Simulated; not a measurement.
Computed results, one entry a study.

Optical response of MnSb. It takes space group P6_3/mmc (No. 194, hexagonal). Conventional cell: a = 4.150 Å, b = 4.150 Å, c = 5.780 Å, α = 90.00°, β = 90.00°, γ = 120.00°. Sb has 6 Mn at 2.80 Å nearest. Nearest to Mn lie 6 Sb at 2.80 Å and 2 Mn at 2.89 Å. Farther neighbours are not listed. The calculation used DFT, PBE, plane-wave PAW, default files, scalar-relativistic, independent-particle optical response without local fields, with response mesh 9×9×6, line width 0.1 eV, carrier damping 0.05 eV, cutoff 420 eV, Fermi-Dirac occupations, smearing width 0.05 eV, collinear spin, starting moments 0 0 4 4 μB. The main peak of the optical conductivity above 1 eV, first axis is 4.24 eV and the Drude plasma energy, first axis is 4.73 eV. The centre of weight of the strongest loss peak in the window, first axis is 16.3 eV. It took 1 run, 3 min in all on 4 threads of Arm Neoverse V1, shared host (the runs of this entry). At this level (PBE, independent particles) MnSb is a metal with a Drude plasma energy of 4.7 eV along x, 4.7 eV along y and 5.2 eV along z; it reflects 50 % at 550 nm for E ∥ x. Along x the bare Drude plasma energy is 4.7 eV; Re ε first rises through zero at 2.37 eV, far lower, because interband transitions screen the carriers. Im ε is 15 there, so the loss peak at that energy is weak. The database entry behind the starting cell differs from later determinations by our own check (a about 0.5 % long). The run is spin-polarised, with a total moment of 6.77 μB a cell (absolute 7.62). The program's warnings: optics on partly filled bands. The Fermi-Dirac width of 0.05 eV acts as an electron temperature of 580 K in the carriers' term. In the base run ε includes the program's bounded estimate of what the bands above those summed add. Spin-orbit coupling is left out although heavy atoms are present. The magnetic state comes from one start and need not be the lowest.

```
Sb Mn
1.0
     4.15000    0.00000    0.00000
    -2.07500    3.59401    0.00000
     0.00000    0.00000    5.78000
Sb Mn
2 2
Direct
  0.66667 0.33333 0.75000
  0.33333 0.66667 0.25000
  0.00000 0.00000 0.50000
  0.00000 0.00000 0.00000
```

[Logs are printed without paths, hosts, clocks, repeated set-up lines and the standing remarks that a program may print on its own settings, such as how far it seeks lower states.]

[Hosts, paths, dates, database ids (printed as entryN), source tags and the programs' standing remarks are cut or masked in the printed files.]
